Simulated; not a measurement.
# Bands by layer and vacuum level of the (211) face of bcc Ba (8-atom slab), part 2 of 3

How far below the vacuum do the levels of the (211) face of bcc Ba (8-atom slab) lie, and where along the normal do they sit? Spin–orbit coupling is left out of the bands unless a step names it.

DFT, PBEsol, plane-wave PAW, default files, scalar-relativistic.

So far: The starting structure; Relaxing the atoms; Bands by layer.

**3. Bands by layer (continued)**

A(k,E), total over k along the path and E. Zero: Fermi level.

Ten even steps from '_' (0.0 eV⁻¹) to '@' (16.7 eV⁻¹), each cell a mean:
```
++======--==++++++++======--====================--++++++++==
__::--------==++++====--====__::====::..::==----==--====::__
::::--==++**++++++**++====**##****==::::--======++**++++**##
****##@@@@%%%%##%%##########@@@@##**##******%%%%####%%%%@@@@
**++++**++====++++******++==--==++####**++++******++==++----
****++--....::::::--==++++==....--++++++++++==----::::::....
++==----==--::::::::::--==--__----::::==**++==------::::::..
..::::----::..........::..::==--......::....::::......::::==
________..............______--........__________..........--
__________....____..________........______________..____....
____________......__________________________________......__
____________________________________________________________
____________________________________________________________
____________________________________________________________
____________________________________________________________
____________________________________________________________
____________________________________________________________
____________________________________________________________
____________________________________________________________
____________________________________________________________
____________________________________________________________
____________________________________________________________
```
Columns: k along the path (Å⁻¹) from 0 to 4.40 (not evenly spaced); rows upwards: E (eV) from -7.7 to 2.44.

A(k,E), top over k along the path and E. Zero: Fermi level.

Ten even steps from '0' (0.00 eV⁻¹) to '9' (4.52 eV⁻¹), each cell a mean:
```
754434555444545545566554355555
123333454443450245323533444420
224566666654576663223544566666
568998877788779987766689888799
665665455565543457765566654533
765312222345442135565543322222
433343222223430221235544332220
111221111111114211111112111123
000011111110003111100000111113
000001101100000110000000011011
000000111000000000000000001100
000000000000000000000000000000
000000000000000000000000000000
000000000000000000000000000000
000000000000000000000000000000
000000000000000000000000000000
000000000000000000000000000000
000000000000000000000000000000
000000000000000000000000000000
000000000000000000000000000000
000000000000000000000000000000
000000000000000000000000000000
```
Columns: k along the path (Å⁻¹) from 0 to 4.40 (not evenly spaced); rows upwards: E (eV) from -7.7 to 2.44.

A(k,E), middle over k along the path and E. Zero: Fermi level.

Values in eV⁻¹, 12 rows by 16 columns, each cell a mean:
```
0.94 1.53 1.74 2.04 2.26 2.01 1.56 1.05 1.74 1.75 1.15 1.71 1.66 2.06 2.11 1.03
2.43 2.65 3.51 3.44 3.20 3.10 2.57 3.94 3.89 2.64 2.44 2.51 2.73 3.48 3.26 4.38
2.86 3.37 2.66 2.43 2.75 3.16 3.56 2.30 2.33 3.42 2.97 3.29 3.56 2.63 2.48 1.76
3.21 2.35 1.96 1.63 1.56 1.95 2.52 1.59 1.70 1.88 2.90 2.93 2.18 1.91 1.53 1.17
0.42 0.80 1.04 0.73 0.65 0.72 0.52 1.39 0.90 0.77 0.56 0.34 0.74 0.68 0.75 1.58
0.05 0.06 0.28 0.61 0.61 0.34 0.05 0.25 0.59 0.30 0.05 0.05 0.07 0.58 0.56 0.53
0.02 0.03 0.03 0.16 0.17 0.03 0.02 0.03 0.04 0.03 0.02 0.02 0.03 0.05 0.24 0.05
0.01 0.01 0.02 0.02 0.02 0.02 0.01 0.02 0.02 0.02 0.01 0.01 0.02 0.02 0.02 0.02
0.01 0.01 0.01 0.01 0.01 0.01 0.01 0.01 0.01 0.01 0.01 0.01 0.01 0.01 0.01 0.01
0.01 0.01 0.01 0.01 0.01 0.01 0.01 0.01 0.01 0.01 0.01 0.01 0.01 0.01 0.01 0.01
0.01 0.01 0.01 0.01 0.01 0.01 0.01 0.01 0.01 0.01 0.01 0.01 0.01 0.01 0.01 0.01
0.00 0.00 0.00 0.00 0.00 0.00 0.00 0.00 0.00 0.00 0.00 0.00 0.00 0.00 0.00 0.00
```
Columns: k along the path (Å⁻¹) from 0 to 4.40 (not evenly spaced); rows upwards: E (eV) from -7.7 to 2.44.

Peaks of A(k,E) at the labelled points: for each region the eleven nearest the zero at most, each over 6 % of that point's highest, and the highest may be left out; weight and spread sum the levels within three half widths or 0.3 eV, so near peaks share levels. Peaks of the spectral function, the first 40 of 153 rows:

```
point  weight on  E (eV)  A (1/eV)  weight near the peak  rms spread of levels (eV)
(½,0)      total   -0.84     5.739                     2                      0.088
(½,0)      total   -0.44     12.76                     7                      0.159
(½,0)      total   -0.28     12.87                     8                      0.168
(½,0)      total   -0.08      12.4                     6                      0.155
(½,0)      total     0.3     16.12                     6                      0.111
(½,0)      total    0.88     15.28                     6                       0.12
(½,0)      total     1.1     9.701                     5                       0.11
(½,0)      total     1.4     5.204                     2                      0.143
(½,0)      total    2.34      13.8                     5                      0.092
(½,0)        top   -0.66     1.826                 0.913                      0.147
(½,0)        top   -0.44     2.331                 1.522                      0.174
(½,0)        top   -0.28      3.27                 2.025                      0.162
(½,0)        top   -0.06     4.275                  1.81                      0.142
(½,0)        top     0.3     5.928                  1.85                      0.077
(½,0)        top    0.88     3.686                 1.396                      0.115
(½,0)        top    1.08     2.374                 1.396                      0.115
(½,0)        top    1.42     1.539                 0.501                      0.139
(½,0)        top    2.34     5.498                 1.954                      0.087
(½,0)     middle   -0.84     2.642                 0.803                      0.085
(½,0)     middle   -0.44     5.777                 2.717                      0.143
(½,0)     middle    -0.3     4.223                   2.7                      0.151
(½,0)     middle    0.16     2.991                  1.36                      0.157
(½,0)     middle    0.38     3.131                 1.854                      0.149
(½,0)     middle    0.52     4.124                  1.75                      0.165
(½,0)     middle    0.88     5.595                 2.256                      0.124
(½,0)     middle     1.1     3.654                 1.875                      0.113
(½,0)     middle     1.4     1.458                  0.73                      0.137
(½,0)     middle    2.14      1.24                 0.591                      0.113
(½,0)     middle    2.38     1.462                 0.591                      0.113
    Γ      total   -1.66     4.293                     1                          0
    Γ      total   -0.98     4.867                     2                      0.109
    Γ      total   -0.78     5.172                     3                      0.194
    Γ      total   -0.52     5.299                     3                       0.21
    Γ      total   -0.22     7.193                     3                      0.145
    Γ      total    0.38     11.45                     5                      0.107
    Γ      total    0.64     13.33                     9                      0.183
    Γ      total    0.82     14.81                     8                      0.144
    Γ      total     0.9      14.3                     9                      0.179
    Γ      total    1.16     11.63                     7                      0.174
    Γ      total    1.34     9.601                     5                       0.17
```

The DOS has structure finer than the step of the table below, so its rows give means over 1 eV, whole bins alone (the curve runs from -30.0 to 2.23 eV). Peaks (eV: height): total -28.8: 34.1, -14.6: 36.1, -13.9: 64.4, 0.8: 30.6; Ba 5d* 0.8: 29.4; Ba 6s -0.8: 7.91; Ba 6p -0.9: 0.190; Ba 5p -14.6: 35.9, -13.9: 64.0.

* holds the states left over by the projection beside any projected weight of its own. Table of DOS by E, zero at the Fermi level; means over each step; values in states/eV/cell:

```
E (eV)  total  Ba 5d*    Ba 6s    Ba 6p    Ba 5p  Ba 5s
   -29   14.8       0    0.193        0  0.00121   14.6
   -28  0.497       0  0.00765        0        0  0.489
   -27      0       0        0        0        0      0
   -26      0       0        0        0        0      0
   -25      0       0        0        0        0      0
   -24      0       0        0        0        0      0
   -23      0       0        0        0        0      0
   -22      0       0        0        0        0      0
   -21      0       0        0        0        0      0
   -20      0       0        0        0        0      0
   -19      0       0        0        0        0      0
   -18      0       0        0        0        0      0
   -17      0       0        0        0        0      0
   -16      0       0        0        0        0      0
   -15   7.55       0   0.0458        0     7.50      0
   -14   40.0       0    0.264        0     39.8      0
   -13  0.411       0   7.6e-4        0    0.410      0
   -12      0       0        0        0        0      0
   -11      0       0        0        0        0      0
   -10      0       0        0        0        0      0
    -9      0       0        0        0        0      0
    -8      0       0        0        0        0      0
    -7      0       0        0        0        0      0
    -6      0       0        0        0        0      0
    -5      0       0        0        0        0      0
    -4      0       0        0        0        0      0
    -3  0.128  5.4e-4    0.126  0.00117        0      0
    -2   1.94  0.0353     1.85   0.0508        0      0
    -1   7.21    1.32     5.74    0.153        0      0
     0   14.8    10.8     3.98   0.0614        0      0
     1   23.6    22.7    0.846   0.0261        0      0
```

Sums over each group's atoms; a table of it gives point samples, which can step over narrow peaks. Table of DOS of the group by E, zero at the Fermi level; 7 of 20 lines; values in states/eV:

| E (eV) | other layers: Ba 6s | middle: Ba 6s | layer 1: Ba 6s | layer 2: Ba 6s | layer 3: Ba 6s | other layers: Ba 6p | middle: Ba 6p |
| --- | --- | --- | --- | --- | --- | --- | --- |
| -16 | 0 | 0 | 0 | 0 | 0 | 0 | 0 |
| -14 | 0.145 | 0.168 | 0.0323 | 0.0404 | 0.0720 | 0 | 0 |
| -12 | 0 | 0 | 0 | 0 | 0 | 0 | 0 |
| -10 | 0 | 0 | 0 | 0 | 0 | 0 | 0 |
| -8 | 0 | 0 | 0 | 0 | 0 | 0 | 0 |
| -6 | 0 | 0 | 0 | 0 | 0 | 0 | 0 |
| -4 | 0 | 0 | 0 | 0 | 0 | 0 | 0 |
| -2 | 0.714 | 0.372 | 0.207 | 0.262 | 0.245 | 0.0156 | 0.0157 |
| 0 | 1.42 | 0.812 | 0.590 | 0.345 | 0.483 | 0.0178 | 0.0103 |
| 2 | 0.240 | 0.0970 | 0.120 | 0.0525 | 0.0674 | 0.00270 | 0.00164 |

Simulated valence spectra by photon energy, shown to 13 eV, since a deeper line would dwarf them at some energies; the 100 % can be that line's tail at the edge; this run's widths, added to any smearing of the DOS itself: Gaussian 0.6 eV, Lorentzian 0.2 eV plus 0.05 an eV of depth. Table of intensity by binding energy, zero at the Fermi level; values in % of the maximum within 13 eV:

| binding energy (eV) | 21.2 eV | 40.8 eV | 1486.7 eV | 5950 eV | 9251.7 eV |
| --- | --- | --- | --- | --- | --- |
| -1 | 2.75 | 2.25 | 1.40 | 1.17 | 1.26 |
| 0 | 74.2 | 45.8 | 20.8 | 12.5 | 13.1 |
| 1 | 32.8 | 23.3 | 16.0 | 15.5 | 18.6 |
| 2 | 3.14 | 3.92 | 4.49 | 5.58 | 6.90 |
| 3 | 0.737 | 1.61 | 1.61 | 1.77 | 2.01 |
| 4 | 0.337 | 1.45 | 1.38 | 1.44 | 1.52 |
| 5 | 0.200 | 1.63 | 1.57 | 1.63 | 1.70 |
| 6 | 0.133 | 1.97 | 1.91 | 1.96 | 2.04 |
| 7 | 0.0954 | 2.51 | 2.42 | 2.48 | 2.56 |
| 8 | 0.0716 | 3.36 | 3.23 | 3.29 | 3.37 |
| 9 | 0.0558 | 4.76 | 4.56 | 4.63 | 4.71 |
| 10 | 0.0446 | 7.34 | 7.00 | 7.07 | 7.16 |
| 11 | 0.0366 | 12.9 | 12.3 | 12.3 | 12.4 |
| 12 | - | 28.5 | 27.5 | 27.6 | 27.6 |

Maxima picked by a test of local sharpness, so broad peaks and shoulders can be missing; peaks within 0.45 eV of a curve's cut are left out. Valence peaks, by row:

| photon energy (eV) | binding energy (eV) | height (% of the maximum within 13 eV) | main shell | its share (%) |
| --- | --- | --- | --- | --- |
| 21.2 | 0.3 | 100 | Ba 5d* | 98.57 |
| 40.8 | 28.95 | 6.848 | Ba 5s | 90.72 |
| 40.8 | 14.1 | 398.4 | Ba 5p | 99.96 |
| 40.8 | 0.3 | 62.34 | Ba 5d* | 91.88 |
| 1487 | 28.85 | 97 | Ba 5s | 99.35 |
| 1487 | 14 | 369.8 | Ba 5p | 99.83 |
| 1487 | 0.35 | 30.06 | Ba 5d* | 66.98 |
| 5950 | 28.85 | 143.1 | Ba 5s | 99.52 |
| 5950 | 14 | 368.5 | Ba 5p | 99.76 |
| 5950 | 0.5 | 20.92 | Ba 6s | 70.77 |
| 9252 | 28.85 | 185.9 | Ba 5s | 99.6 |
| 9252 | 14 | 368.1 | Ba 5p | 99.68 |
| 9252 | 0.55 | 23.52 | Ba 6s | 82.93 |

The planar mean, electrostatic potential oscillates, so the rows of the table below give means over windows of 1.97 Å about each position, cut where the curve ends. Its maxima inside the range that stand out by 2 % of the span (Å: eV): 9.4: -3.08, 11.2: -1.55, 13.2: -2.39, 15.2: -1.51, 17.1: -2.39, 19.1: -1.55, 20.9: -3.08. Its minima: 8.6: -4.35, 10.1: -3.99, 12.4: -3.91, 14.0: -3.93, 16.3: -3.93, 18.0: -3.91, 20.2: -3.99, 21.8: -4.35.

From the Fermi level. Planar mean, electrostatic potential against z; means over each step:

z (Å), planar mean, electrostatic potential (eV) and a bar from the least value:
```
     0.98       2.39 ##############################
     2.96       2.39 ##############################
     4.93       2.34 ##############################
     6.90       0.89 #######################
     8.87      -3.64 
    10.84      -2.86 ####
    12.80      -3.22 ##
    14.78      -2.82 ####
    16.75      -3.23 ##
    18.71      -2.83 ####
    20.69      -3.63 
    22.66      -1.41 ###########
    24.62       2.19 #############################
    26.60       2.39 ##############################
    28.57       2.39 ##############################
```

Sums over each group's atoms; left-over states aren't shared out by site. Site centres, by row:

```
       group  element  shell  occupied states  centre of occupied part (eV)  centre up to the window's top (eV)
     layer 1       Ba     5s            1.981                        -29.38                              -29.38
     layer 1       Ba     6s            1.398                        -1.519                              -1.019
     layer 1       Ba     5p             5.97                        -14.53                              -14.53
     layer 1       Ba     6p          0.02141                       -0.9716                             -0.6403
     layer 2       Ba     5s            1.975                        -28.85                              -28.85
     layer 2       Ba     6s            1.414                        -1.789                              -1.396
     layer 2       Ba     5p            5.959                        -14.02                              -14.02
     layer 2       Ba     6p          0.03157                        -1.009                             -0.7477
     layer 3       Ba     5s            1.969                        -28.67                              -28.67
     layer 3       Ba     6s            1.428                        -1.944                              -1.569
     layer 3       Ba     5p            5.951                        -13.86                              -13.86
     layer 3       Ba     6p          0.03745                        -1.049                             -0.7775
      middle       Ba     5s            3.942                        -28.73                              -28.73
      middle       Ba     6s            2.881                        -1.886                              -1.575
      middle       Ba     5p            11.91                        -13.91                              -13.91
      middle       Ba     6p          0.07277                        -1.036                             -0.7712
other layers       Ba     5s            5.925                        -28.97                              -28.97
other layers       Ba     6s             4.24                        -1.752                               -1.32
other layers       Ba     5p            17.88                        -14.13                              -14.13
other layers       Ba     6p          0.09042                        -1.016                             -0.7336
```

Recipe: projected DOS times atomic cross section and asymmetry factor (linear light, 10° from the polarisation), occupied states only, Fermi edge at 300 K, a Lorentzian width of 0.2 eV growing by 0.05 eV per eV of binding energy, and a resolution of 0.6 eV. Each atom is damped by exp[−depth/(λ cos θ)], θ = 0° from the normal, λ from the universal curve. Curves are cut 10 eV under the photon energy, above any shell that the free atom's threshold puts out of reach, or at the lower edge of the window: 11.2 eV at 21.2 eV, 30 eV at 40.8 eV, 30 eV at 1486.7 eV, 30 eV at 5950 eV and 30 eV at 9251.7 eV. A star in tables and legends marks shells that hold the states left over by the projection (6.1 % of the filled ones), a stand-in for orbitals that the files don't project on. Matrix elements of the solid and inelastic losses aren't modelled, nor non-dipole terms, which matter above 3 keV.

How the area divides among the shells (%):

```
 shell  21.2 eV  40.8 eV  1486.7 eV  5950 eV  9251.7 eV
 Ba 5s      0.0      1.5       21.8     29.5       35.1
 Ba 6s      2.4      1.0        1.8      2.5        2.9
 Ba 5p      0.0     90.4       74.0     67.4       61.6
Ba 5d*     97.4      7.0        2.3      0.6        0.4
```

Regions along c: top from 19.1 to 25.9 Å, middle from 12.4 to 18.0 Å.

States with weight above 0.08 nearest the zero at (½,0) of the zone, within the window kept, -2.6 to 2.5 eV (levels that the program groups as degenerate share a row):

| E (eV) | weight, total | weight, top | weight, middle |
| --- | --- | --- | --- |
| -0.29 | 1.00 | 0.31 | 0.18 |
| -0.28 | 1.00 | 0.21 | 0.43 |
| -0.16 | 1.00 | 0.26 | 0.28 |
| -0.07 | 1.00 | 0.39 | 0.15 |
| -0.06 | 1.00 | 0.40 | 0.13 |
| 0.16 | 1.00 | 0.24 | 0.49 |
| 0.28 | 1.00 | 0.46 | 0.04 |
| 0.29 | 1.00 | 0.43 | 0.09 |
| 0.32 | 1.00 | 0.34 | 0.17 |
| 0.39 | 1.00 | 0.31 | 0.30 |

States with weight above 0.08 nearest the zero at Γ of the zone, within the window kept, -2.6 to 2.5 eV (levels that the program groups as degenerate share a row):

```
E (eV)  weight, total  weight, top  weight, middle
 -0.77           1.00         0.17            0.52
 -0.52           1.00         0.38            0.12
 -0.26           1.00         0.24            0.30
 -0.17           1.00         0.29            0.38
  0.37           1.00         0.21            0.45
  0.37           1.00         0.36            0.22
  0.48           1.00         0.32            0.20
  0.58           1.00         0.23            0.30
  0.63           1.00         0.26            0.39
  0.70           1.00         0.21            0.34
```

States with weight above 0.08 nearest the zero at (0,½) of the zone, within the window kept, -2.6 to 2.5 eV (levels that the program groups as degenerate share a row):

```
E (eV)  weight, total  weight, top  weight, middle
 -0.81           2.00         0.31            1.04
 -0.49           2.00         0.72            0.25
 -0.21           2.00         0.59            0.56
 -0.21           2.00         0.46            0.85
  0.13           2.00         0.34            0.98
  0.29           2.00         0.59            0.58
  0.68           2.00         0.30            1.05
  0.69           2.00         0.58            0.64
  0.94           2.00         0.48            0.70
  1.14           2.00         0.59            0.69
```

States with weight above 0.08 nearest the zero at (½,½) of the zone, within the window kept, -2.6 to 2.5 eV (levels that the program groups as degenerate share a row):

```csv
E (eV),"weight, total","weight, top","weight, middle"
-1.05,2.00,0.61,0.66
-0.91,2.00,0.31,0.95
0.18,2.00,0.94,0.05
0.64,2.00,0.36,0.92
0.76,2.00,0.64,0.43
0.92,2.00,0.59,0.59
0.96,2.00,0.57,0.66
1.07,2.00,0.58,0.61
1.10,2.00,0.44,0.75
1.25,2.00,0.35,1.00
```

The largest force component on a free atom is 0.006 eV/Å, so the atoms are at rest for these settings too. At the Fermi level the DOS is 11.91 states/eV a cell.

Measured cost: 66 s on 4 threads of Intel Xeon 6975P-C (Granite Rapids), shared host (SCF, states at listed k-points, fields at the nuclei and DOS, PBEsol, Ba, 8 atoms, k-mesh 14×14×1, cutoff 420 eV).

(Part 2 of 3 ends here.)

[Logs are printed without paths, hosts, clocks, repeated set-up lines and the standing remarks that a program may print on its own settings, such as how far it seeks lower states.]

[Hosts, paths, dates, database ids (printed as entryN), source tags and the programs' standing remarks are cut or masked in the printed files.]

[Maps of the electrostatic potential energy from the program leave out the sawtooth potential of an applied field or a dipole correction, so their vacuum need not be flat; work functions include it.]
